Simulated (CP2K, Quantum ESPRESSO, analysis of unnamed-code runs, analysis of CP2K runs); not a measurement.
# RbCl (Fm-3m):H_Cl, a ladder of methods on one cell (CP2K), part 2 of 2

Question: at which Fermi levels does H_Cl in RbCl (Fm-3m) change its charge, and how much of the answer depends on the basis and the functional? The model is a cell of 64 host atoms with 1 Cl taken out and 1 H put in.

CP2K 2026.2; CP2K Gaussian and plane waves DFT, PBEsol, SR-DZVP basis, GTH potentials; charged supercells in a uniform background, point-charge correction with alignment at far sites; energies and band edges count from a defect-free reference that was run again at each level.

So far. Step 2 (Band edges): The gap at this level is 4.72 eV.

## 3. Relaxing each charge state (continued)

Level of this step: CP2K Gaussian and plane waves DFT, PBEsol, SR-DZVP basis, GTH potentials; relaxation of all atoms of a defect supercell at fixed charge in a uniform background (CP2K).

Spin density in the ac plane at fractional y = 0.500, through the centre, with atoms of Rb and Cl and H within 0.45 Å of it.

Values in units of 1e-1 e/Å³, 13 rows by 16 columns, each cell a mean:
```
0.0 0.0 0.0 0.0 0.0 0.0 0.0 0.0 0.0 0.0 0.0 0.0 0.0 0.0 0.0 0.0
0.0 0.0 0.0 0.0 0.0 0.0 0.0 0.0 0.0 0.0 0.0 0.0 0.0 0.0 0.0 0.0
0.0 0.0 0.0 0.0 0.0 0.0 0.0 0.0 0.0 0.0 0.0 0.0 0.0 0.0 0.0 0.0
0.0 0.0 0.0 0.0 0.0 0.0 0.0 0.0 0.0 0.0 0.0 0.0 0.0 0.0 0.0 0.0
0.0 0.0 0.0 0.0 0.0 0.0 0.0 0.0 0.0 0.0 0.0 0.0 0.0 0.0 0.0 0.0
0.0 0.0 0.1 0.5 0.6 0.1 0.0 0.0 0.0 0.0 0.0 0.0 0.0 0.0 0.0 0.0
0.0 0.0 0.2 3.6 4.5 0.2 0.0 0.0 0.0 0.0 0.0 0.0 0.0 0.0 0.0 0.0
0.0 0.0 0.1 0.3 0.4 0.1 0.0 0.0 0.0 0.0 0.0 0.0 0.0 0.0 0.0 0.0
0.0 0.0 0.0 0.0 0.0 0.0 0.0 0.0 0.0 0.0 0.0 0.0 0.0 0.0 0.0 0.0
0.0 0.0 0.0 0.0 0.0 0.0 0.0 0.0 0.0 0.0 0.0 0.0 0.0 0.0 0.0 0.0
0.0 0.0 0.0 0.0 0.0 0.0 0.0 0.0 0.0 0.0 0.0 0.0 0.0 0.0 0.0 0.0
0.0 0.0 0.0 0.0 0.0 0.0 0.0 0.0 0.0 0.0 0.0 0.0 0.0 0.0 0.0 0.0
0.0 0.0 0.0 0.0 0.0 0.0 0.0 0.0 0.0 0.0 0.0 0.0 0.0 0.0 0.0 0.0
```
Columns run along a (13.2 Å), rows up along c (13.2 Å). Atoms in or near the plane, at fractional coordinates: Rb at (0.00, 0.00), Rb at (0.25, 0.24), Cl at (0.01, 0.26), Cl at (0.25, 0.00), Rb at (0.99, 0.50), Rb at (0.25, 0.76), Cl at (0.01, 0.75), H at (0.25, 0.50), Rb at (0.50, 0.00), Rb at (0.75, 0.25), Cl at (0.49, 0.25), Cl at (0.75, 0.00), Rb at (0.51, 0.50), Rb at (0.75, 0.75) and more.

Valence density in the ac plane at fractional y = 0.500, through the centre, with atoms of Rb and Cl and H within 0.45 Å of it. It is the smooth field of the valence electrons, not physical close to the nuclei.

Ten even steps from '0' (0.0 e/Å³) to '9' (1.9 e/Å³), each cell a mean:
```
7941001576751001497882000277773000278
4210000133310000124420000023321000023
0000000000000000000000000000000000000
0000000012100000000000000001100000000
5420001488841000245420000157751000024
4752002772682001574762001494494100267
5751001488841001575762000387783000157
4310000012100000134420000024420000013
0000000000000000000000000000000000000
1000000000000000000100000001100000001
7410000000000000137762000146641000267
6930000024100000386396101384473101693
8720000023100000278695100376773001497
3200000000000000024431000123321000134
0000000000000000000000000000000000000
1100000000000000011100000001100000001
7631000134310000356631000147741000136
2762001686961001673662000495594100267
7741002783772001477751000397794000147
2210000367630000123210000024421000012
0000000001000000000000000000000000000
1000000011100000001100000001100000001
7520000256521000257741000146641000147
3951002673762001594593001384474100395
```
Columns run along a (13.2 Å), rows up along c (13.2 Å). Atoms in or near the plane, at fractional coordinates: Rb at (0.00, 0.00), Rb at (0.25, 0.24), Cl at (0.01, 0.26), Cl at (0.25, 0.00), Rb at (0.99, 0.50), Rb at (0.25, 0.76), Cl at (0.01, 0.75), H at (0.25, 0.50), Rb at (0.50, 0.00), Rb at (0.75, 0.25), Cl at (0.49, 0.25), Cl at (0.75, 0.00), Rb at (0.51, 0.50), Rb at (0.75, 0.75) and more.

The states that were run, at the zone centre alone, on 1 thread of Arm Neoverse V2, shared host:

```tsv
charge	moment (μB)	outcome	structures computed	largest displacement of a host atom from its site (Å)	lowest empty less highest filled level (eV)
−1	1	crashed	-	-	-
0	0	converged	4	0.12	3.18
+1	1	converged	5	0.20	2.85
```

Against the host's sites the lattice moves most at charge +1 (0.20 Å); the smallest move among the states is 0.12 Å.

## 4. Corrections and levels

A charged cell interacts with its images and the background. The point-charge term, screened by the static dielectric constant, takes that out, and the potential far from the defect is aligned with the host's. Chemical potentials: Cl (Cl2 molecule), H (H2 molecule) and Rb (bcc), run alike.

By state, in eV; the first energy still holds the atoms taken out or put in:

```tsv
charge	moment (μB)	energy over the host, electrons at the valence top	point-charge term	potential shift at far sites	its spread	correction
0	0	394.585	0.000	-	-	0.000
+1	1	393.285	0.286	-0.066	0.030	0.220
```

Potentials at atomic sites for charge +1, some of the atoms; distances and the model charge refer to the site on which the defect was built:

```tsv
atom	distance from that site (Å)	potential less the host's (eV)	point-charge model (eV)
Rb28	3.489	-0.302	-0.225
Cl21	4.562	-0.046	-0.061
Cl32	4.586	-0.044	-0.058
Rb2	5.730	0.067	0.040
Rb10	5.764	0.065	0.043
Rb4	7.395	-0.027	0.072
Rb9	7.406	-0.033	0.072
Cl40	8.077	0.073	0.106
Cl64	8.092	0.078	0.107
Cl7	9.349	0.004	0.118
Rb52	9.921	0.099	0.140
```

Over the charge states the far sites scatter by a standard deviation of up to 0.03 eV about the model once its mean shift is taken off, which is the uncertainty of the alignment.

Limit set by the element alone; other compounds of these elements are not counted. Chemical potentials from the elements' reference states: Cl 0.00 eV, Rb -4.05 eV, H 0.00 eV. Formation energies (Cl-rich), with the Fermi level at the valence top and at the conduction bottom (gap 4.72 eV):

```tsv
charge	at valence top (eV)	at conduction bottom (eV)	correction included (eV)
+1	3.03	7.75	0.22
0	4.11	4.11	0.00
```

| Fermi level (eV) | lowest formation energy (eV) |
| --- | --- |
| 0.00 | 3.03 |
| 0.43 | 3.46 |
| 0.86 | 3.89 |
| 1.29 | 4.11 |
| 1.71 | 4.11 |
| 2.14 | 4.11 |
| 2.57 | 4.11 |
| 3.00 | 4.11 |
| 3.43 | 4.11 |
| 3.86 | 4.11 |
| 4.29 | 4.11 |
| 4.72 | 4.11 |

Limit set by the element alone; other compounds of these elements are not counted. Chemical potentials from the elements' reference states: Rb 0.00 eV, Cl -4.05 eV, H 0.00 eV. Formation energy by charge state (Rb-rich; gap 4.72 eV):

```tsv
charge	at valence top (eV)	at conduction bottom (eV)	correction included (eV)
+1	-1.02	3.70	0.22
0	0.06	0.06	0.00
```

Fermi level (eV), lowest formation energy (eV) and a bar from the least value:
```
     0.00      -1.02 
     0.43      -0.59 ############
     0.86      -0.16 ########################
     1.29       0.06 ##############################
     1.71       0.06 ##############################
     2.14       0.06 ##############################
     2.57       0.06 ##############################
     3.00       0.06 ##############################
     3.43       0.06 ##############################
     3.86       0.06 ##############################
     4.29       0.06 ##############################
     4.72       0.06 ##############################
```

So at this level: (+1/0) at 1.08 eV (1.30 without the correction), in a gap of 4.72 eV. At the zone centre alone a defect band is sampled at one point, which in cells of this size can move these levels by tenths of an eV or more.

## 5. CP2K, HSE06, UZH-DZVP, ADMM, Γ

PBEsol makes the gap too small and spreads bound carriers. HSE06 mixes in exact exchange, which the auxiliary density matrix method (ADMM) makes affordable here, with the basis and potentials made for hybrids (UZH-DZVP); a short PBE run supplies the starting orbitals and screens the integrals. The structures are kept, so only the electrons respond.

Contents of defect.inp:

```
&GLOBAL
  PROJECT defect
  RUN_TYPE ENERGY
  PRINT_LEVEL LOW
&END GLOBAL
&FORCE_EVAL
  METHOD QS
  &DFT
    BASIS_SET_FILE_NAME BASIS_MOLOPT_UZH
    BASIS_SET_FILE_NAME BASIS_ADMM_UZH
    POTENTIAL_FILE_NAME POTENTIAL_UZH
    UKS T
    MULTIPLICITY 2
    CHARGE 1
    &AUXILIARY_DENSITY_MATRIX_METHOD
      ADMM_TYPE ADMM2
      EXCH_CORRECTION_FUNC PBEX
    &END AUXILIARY_DENSITY_MATRIX_METHOD
    WFN_RESTART_FILE_NAME start-RESTART.wfn
    &MGRID
      CUTOFF 500
      REL_CUTOFF 45
      NGRIDS 5
    &END MGRID
    &QS
      METHOD GPW
      MIN_PAIR_LIST_RADIUS -1
      EPS_DEFAULT 1.0E-10
    &END QS
    &SCF
      SCF_GUESS RESTART
      EPS_SCF 1.0E-6
      MAX_SCF 16
      &OT ON
        MINIMIZER DIIS
        PRECONDITIONER FULL_SINGLE_INVERSE
        ENERGY_GAP 0.001
      &END OT
      &OUTER_SCF ON
        EPS_SCF 1.0E-6
        MAX_SCF 12
      &END OUTER_SCF
    &END SCF
    &XC
      &XC_FUNCTIONAL
        &HYB_GGA_XC_HSE06
        &END HYB_GGA_XC_HSE06
      &END XC_FUNCTIONAL
      &HF
        FRACTION 0.25
        &SCREENING
          EPS_SCHWARZ 1.0E-6
          SCREEN_ON_INITIAL_P T
        &END SCREENING
        &MEMORY
          MAX_MEMORY 1265
        &END MEMORY
        &INTERACTION_POTENTIAL
          POTENTIAL_TYPE SHORTRANGE
          OMEGA 0.11
        &END INTERACTION_POTENTIAL
      &END HF
    &END XC
    &PRINT
      &MULLIKEN ON
        &EACH
          QS_SCF 0
          GEO_OPT 0
          CELL_OPT 0
          MD 0
        &END EACH
        ADD_LAST NUMERIC
      &END MULLIKEN
      &MO_CUBES ON
        NHOMO 8
        NLUMO 5
        WRITE_CUBE F
        &EACH
          QS_SCF 0
          GEO_OPT 0
          CELL_OPT 0
          MD 0
        &END EACH
        ADD_LAST NUMERIC
      &END MO_CUBES
      &E_DENSITY_CUBE ON
        STRIDE 2 2 2
        &EACH
          QS_SCF 0
          GEO_OPT 0
          CELL_OPT 0
          MD 0
        &END EACH
        ADD_LAST NUMERIC
      &END E_DENSITY_CUBE
      &V_HARTREE_CUBE ON
        STRIDE 2 2 2
        &EACH
          QS_SCF 0
          GEO_OPT 0
          CELL_OPT 0
          MD 0
        &END EACH
        ADD_LAST NUMERIC
      &END V_HARTREE_CUBE
    &END PRINT
  &END DFT
  &SUBSYS
    &CELL
      A 13.2348292000 0.0000000000 0.0000000000
      B 0.0000000000 13.2348292000 0.0000000000
      C 0.0000000000 0.0000000000 13.2348292000
      PERIODIC XYZ
    &END CELL
    &COORD
      Rb  -0.0139540000 0.0060630000 0.0000590000
      Rb  -0.0070590000 3.3064210000 3.3045640000
[... 9 atom lines left out ...]
      Rb  3.3059070000 3.1168270000 6.6240740000
[... 6 atom lines left out ...]
      Rb  3.3088530000 6.6230710000 3.1129140000
[... 5 atom lines left out ...]
      Rb  -0.1915340000 6.6148630000 6.6341250000
[... 2 atom lines left out ...]
      Rb  3.3090920000 10.1052070000 6.6042620000
[... 2 atom lines left out ...]
      H   3.2604570000 6.5997970000 6.5795740000
[... 25 atom lines left out ...]
      Rb  6.7997800000 6.6053720000 6.6142250000
[... 6 atom lines left out ...]
      Cl  9.9281780000 9.9092380000 9.9068870000
    &END COORD
    &KIND Rb
      BASIS_SET DZVP-MOLOPT-PBE0-GTH-q9
      POTENTIAL GTH-PBE0-q9
      BASIS_SET AUX_FIT admm-dz-q9
    &END KIND
    &KIND Cl
      BASIS_SET DZVP-MOLOPT-PBE0-GTH-q7
      POTENTIAL GTH-PBE0-q7
      BASIS_SET AUX_FIT admm-dz-q7
    &END KIND
    &KIND H
      BASIS_SET DZVP-MOLOPT-PBE0-GTH-q1
      POTENTIAL GTH-PBE0-q1
      BASIS_SET AUX_FIT admm-dz-q1
    &END KIND
    &PRINT
      &ATOMIC_COORDINATES ON
      &END ATOMIC_COORDINATES
      &CELL ON
      &END CELL
    &END PRINT
  &END SUBSYS
  &PRINT
    &FORCES ON
    &END FORCES
  &END PRINT
&END FORCE_EVAL
```

Contents of start.inp:

```
&GLOBAL
  PROJECT start
  RUN_TYPE ENERGY
  PRINT_LEVEL LOW
&END GLOBAL
&FORCE_EVAL
  METHOD QS
  &DFT
    BASIS_SET_FILE_NAME BASIS_MOLOPT_UZH
    BASIS_SET_FILE_NAME BASIS_ADMM_UZH
    POTENTIAL_FILE_NAME POTENTIAL_UZH
    UKS T
    MULTIPLICITY 2
    CHARGE 1
    &MGRID
      CUTOFF 500
      REL_CUTOFF 45
      NGRIDS 5
    &END MGRID
    &QS
      METHOD GPW
      EPS_DEFAULT 1.0E-10
    &END QS
    &SCF
      SCF_GUESS ATOMIC
      EPS_SCF 1.0E-4
      MAX_SCF 16
      &OT ON
        MINIMIZER DIIS
        PRECONDITIONER FULL_ALL
        ENERGY_GAP 0.001
      &END OT
      &OUTER_SCF ON
        EPS_SCF 1.0E-4
        MAX_SCF 12
      &END OUTER_SCF
    &END SCF
    &XC
      &XC_FUNCTIONAL PBE
      &END XC_FUNCTIONAL
    &END XC
    &PRINT
      &MULLIKEN ON
        &EACH
          QS_SCF 0
          GEO_OPT 0
          CELL_OPT 0
          MD 0
        &END EACH
        ADD_LAST NUMERIC
      &END MULLIKEN
      &MO_CUBES ON
        NHOMO 8
        NLUMO 5
        WRITE_CUBE F
        &EACH
          QS_SCF 0
          GEO_OPT 0
          CELL_OPT 0
          MD 0
        &END EACH
        ADD_LAST NUMERIC
      &END MO_CUBES
    &END PRINT
  &END DFT
  &SUBSYS
    &CELL
      A 13.2348292000 0.0000000000 0.0000000000
      B 0.0000000000 13.2348292000 0.0000000000
      C 0.0000000000 0.0000000000 13.2348292000
      PERIODIC XYZ
    &END CELL
    &COORD
      Rb  -0.0139540000 0.0060630000 0.0000590000
      Rb  -0.0070590000 3.3064210000 3.3045640000
[... 9 atom lines left out ...]
      Rb  3.3059070000 3.1168270000 6.6240740000
[... 6 atom lines left out ...]
      Rb  3.3088530000 6.6230710000 3.1129140000
[... 5 atom lines left out ...]
      Rb  -0.1915340000 6.6148630000 6.6341250000
[... 2 atom lines left out ...]
      Rb  3.3090920000 10.1052070000 6.6042620000
[... 2 atom lines left out ...]
      H   3.2604570000 6.5997970000 6.5795740000
[... 25 atom lines left out ...]
      Rb  6.7997800000 6.6053720000 6.6142250000
[... 6 atom lines left out ...]
      Cl  9.9281780000 9.9092380000 9.9068870000
    &END COORD
    &KIND Rb
      BASIS_SET DZVP-MOLOPT-PBE0-GTH-q9
      POTENTIAL GTH-PBE0-q9
    &END KIND
    &KIND Cl
      BASIS_SET DZVP-MOLOPT-PBE0-GTH-q7
      POTENTIAL GTH-PBE0-q7
    &END KIND
    &KIND H
      BASIS_SET DZVP-MOLOPT-PBE0-GTH-q1
      POTENTIAL GTH-PBE0-q1
    &END KIND
    &PRINT
      &ATOMIC_COORDINATES ON
      &END ATOMIC_COORDINATES
      &CELL ON
      &END CELL
    &END PRINT
  &END SUBSYS
  &PRINT
    &FORCES ON
    &END FORCES
  &END PRINT
&END FORCE_EVAL
```

On the command line:

```sh
OMP_NUM_THREADS=1 cp2k.psmp -i start.inp -o start.out
OMP_NUM_THREADS=1 cp2k.psmp -i defect.inp -o defect.out
```

Numbers of over 12 decimals in the logs are rounded to 6 here.

Log:

```text
CP2K| version string:                                       CP2K version 2026.2
 CP2K| Input file name                                                defect.inp

[...]
GLOBAL| Basis set file name                                    BASIS_MOLOPT_UZH
 GLOBAL| Potential file name                                       POTENTIAL_UZH
[...]
GLOBAL| Project name                                                     defect
 GLOBAL| Run type                                                         ENERGY
[...]
GLOBAL| Total number of message passing processes                             1
 GLOBAL| Number of threads for this process                                    1
[...]
CELL| Volume [angstrom^3]:                                          2318.221999
 CELL| Vector a [angstrom]:      13.235     0.000     0.000   |a| =    13.234829
 CELL| Vector b [angstrom]:       0.000    13.235     0.000   |b| =    13.234829
 CELL| Vector c [angstrom]:       0.000     0.000    13.235   |c| =    13.234829
 CELL| Angle (b,c), alpha [degree]:                                    90.000000
 CELL| Angle (a,c), beta  [degree]:                                    90.000000
 CELL| Angle (a,b), gamma [degree]:                                    90.000000
 CELL| Numerically orthorhombic:                                             YES
 CELL| Periodicity                                                           XYZ

[...]
TOTAL NUMBERS AND MAXIMUM NUMBERS

  Total number of            - Atomic kinds:                                   3
                             - Atoms:                                         64
                             - Shell sets:                                    64
[...]
Mulliken Population Analysis

 #  Atom  Element  Kind  Atomic population (alpha,beta) Net charge  Spin moment
       1     Rb       1         4.129501     4.129658     0.740841    -0.000157
       2     Rb       1         4.127346     4.131536     0.741118    -0.004189
       3     Rb       1         4.126566     4.125859     0.747575     0.000708
[...]
63     Cl       2         3.861952     3.862074    -0.724026    -0.000121
      64     Cl       2         3.863543     3.863561    -0.727105    -0.000018
 # Total charge and spin      253.000000   252.000000     1.000000     1.000000

 !-----------------------------------------------------------------------------!

  Eigenvalues of the occupied subspace spin            1
 ---------------------------------------------
      -0.99182096     -0.99168202     -0.99160553     -0.99159703
      -0.99153347     -0.99132336     -0.98183996     -0.98174365
      -0.98172993     -0.98167249     -0.98165278     -0.98162413
[...]
-0.04133182
 Fermi Energy [eV] :   -1.124696

  Eigenvalues of the occupied subspace spin            2
 ---------------------------------------------
[...]
Fermi Energy [eV] :   -1.124697

  Using OT eigensolver for additional unoccupied orbitals spin            1
  Lowest Eigenvalues of the unoccupied subspace spin            1
 -----------------------------------------------------
 OT| Eigensolver reached convergence in 83 iterations
       0.18667029      0.22038510      0.22050735      0.22060177
       0.22383632

  Using OT eigensolver for additional unoccupied orbitals spin            2
  Lowest Eigenvalues of the unoccupied subspace spin            2
 -----------------------------------------------------
 OT| Eigensolver reached convergence in 125 iterations
       0.11305380      0.19181559      0.22368876      0.22369840
       0.22369927

 HOMO - LUMO gap [eV] :    6.204253
 HOMO - LUMO gap [eV] :    4.201048

 ENERGY| Total FORCE_EVAL ( QS ) energy [hartree]          -1240.253749
[key lines of the parts left out:]
Total energy:                                             -1240.253749
```

By state, in eV; the first energy still holds the atoms taken out or put in:

```tsv
charge	moment (μB)	energy over the host, electrons at the valence top	point-charge term	potential shift at far sites	its spread	correction
0	0	395.698	0.000	-	-	0.000
+1	1	393.366	0.286	-0.061	0.033	0.226
```

Against the first level the gap goes from 4.72 to 6.25 eV, and the level that moves most, (+1/0), from 1.08 to 2.11 eV; counted from the conduction bottom it moves by 0.51 eV, so it follows the conduction band more closely, by this count alone (no common zero is set between the two levels of method).

## 6. Side by side

Gap and levels in eV, each above its own valence top:

```tsv
level of method	gap	(+1/0)	runs
CP2K, PBEsol, SR-DZVP, Γ	4.72	1.08	relaxations
CP2K, HSE06, UZH-DZVP, ADMM, Γ	6.25	2.11	single points
```

Formation energies in eV with the Fermi level at the valence top and the elements as references, each run at its own level:

```tsv
level of method	+1	0
CP2K, PBEsol, SR-DZVP, Γ	3.03	4.11
CP2K, HSE06, UZH-DZVP, ADMM, Γ	2.07	4.18
```

## 7. Outcome

- gap of the host (CP2K, PBEsol): 4.72 eV
- gap with HSE06: 6.25 eV
- level (plus 1/0), CP2K, PBEsol, SR-DZVP, Γ: 1.08 eV above the valence top
- level (plus 1/0), CP2K, HSE06, UZH-DZVP, ADMM, Γ: 2.11 eV above the valence top

What this shows: At the level trusted most (CP2K, HSE06, UZH-DZVP, ADMM, Γ) the charge changes at 2.11 eV (+1/0) above the valence top, in a gap of 6.25 eV. Charge −1 was not obtained at that level, so the range of the outermost state is not bounded on that side. HSE06, with its own basis and potentials, opens the gap by 1.53 eV, and the levels move by 1.03 eV against the valence top; a relaxation under the hybrid, not done here, would move them further. CP2K warns that the screened exchange reaches further than half the cell and that total energies may suffer; neither this nor the small auxiliary basis was tested against a larger cell or plane waves, so the hybrid's gap and levels are rough. Not obtained: charge −1 with moment 1 μB (crashed). The formation energy turns negative for some Fermi levels (Rb-rich), which would push the Fermi level away from there. Only the charges 0 and +1 were placed; others may be stable too. With its standard share of exact exchange, a screened hybrid still makes the gap of so wide-gap an insulator too small, which bears on the distance of the levels from both edges. Limits: sampling at the zone centre alone can move energies of charged and open-shell states by tenths of an eV or more in cells of this size; where a gas molecule sets a chemical potential or the host's formation energy, its binding is uncorrected.

[Logs are printed without paths, hosts, clocks, repeated set-up lines and the standing remarks that a program may print on its own settings, such as how far it seeks lower states.]

[Hosts, paths, dates, database ids (printed as entryN), source tags and the programs' standing remarks are cut or masked in the printed files.]

[For some hosts the program warned that the k-mesh of the response run may be too coarse for force constants and the static dielectric constant; such warnings are not shown here.]

[Charge tables in the logs are Mulliken or Hirshfeld populations, whose sizes and signs can differ; where basis functions stand at a vacancy, SIESTA counts their charge against the missing atom's valence.]

[In relaxation paths of CP2K, step 0 can be the structure after the first move, since the trajectory file begins there, and the last row can be the final structure solved once more.]

[This study's Quantum ESPRESSO runs used version 7.5.]
